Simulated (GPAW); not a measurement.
Entries from a set of simulations; values are calculated unless marked as measured.

```
! title: Cs2O (R-3m): G0W0 with GPAW, start to end
! method: DFT, LDA, plane waves, PAW (and 1 further level or step)
! program: GPAW 26.7.0
! settings of one run: cutoff 600 eV, GPAW PAW setups 1.2.1 data release, 4×4×4 k-mesh, nbands 235
! cost: 3 runs, 7.2 min in all on 4 MPI ranks of Arm Neoverse V1, shared host (the runs of this entry)
! notes: The cell and positions come from the Crystallography Open Database and are kept as given unless a step says otherwise. Limits: no spin-orbit coupling. Bands and cutoff are finite, so the gap is not at the basis limit. The miss can reach some tenths of an eV and take either sign; the mesh is an error of its own.
! LDA gap: 0.95 eV, indirect
! G0W0 gap on the mesh: 1.63 eV
! GW settings: 4×4×4 mesh, 104 bands, screening to 60 eV, Godby-Needs plasmon pole
! known limits: not at the basis limit; no spin-orbit coupling
CELL_PARAMETERS angstrom
2.12800 1.22860 6.33000
-2.12800 1.22860 6.33000
0.00000 -2.45720 6.33000
ATOMIC_POSITIONS crystal
Cs 0.25600 0.25600 0.25600
Cs 0.74400 0.74400 0.74400
O 0.00000 0.00000 0.00000
```

[Paths, hosts, dates, memory and timing lines, banners, echoed tables and standing remarks are left out of the program output.]

[Logs are printed without paths, hosts, clocks, repeated set-up lines and the standing remarks that a program may print on its own settings, such as how far it seeks lower states.]

[Runs of the session that timed out or met a known fault of the program may be left out.]

[Hosts, paths, dates, database ids (printed as entryN), source tags and the programs' standing remarks are cut or masked in the printed files.]
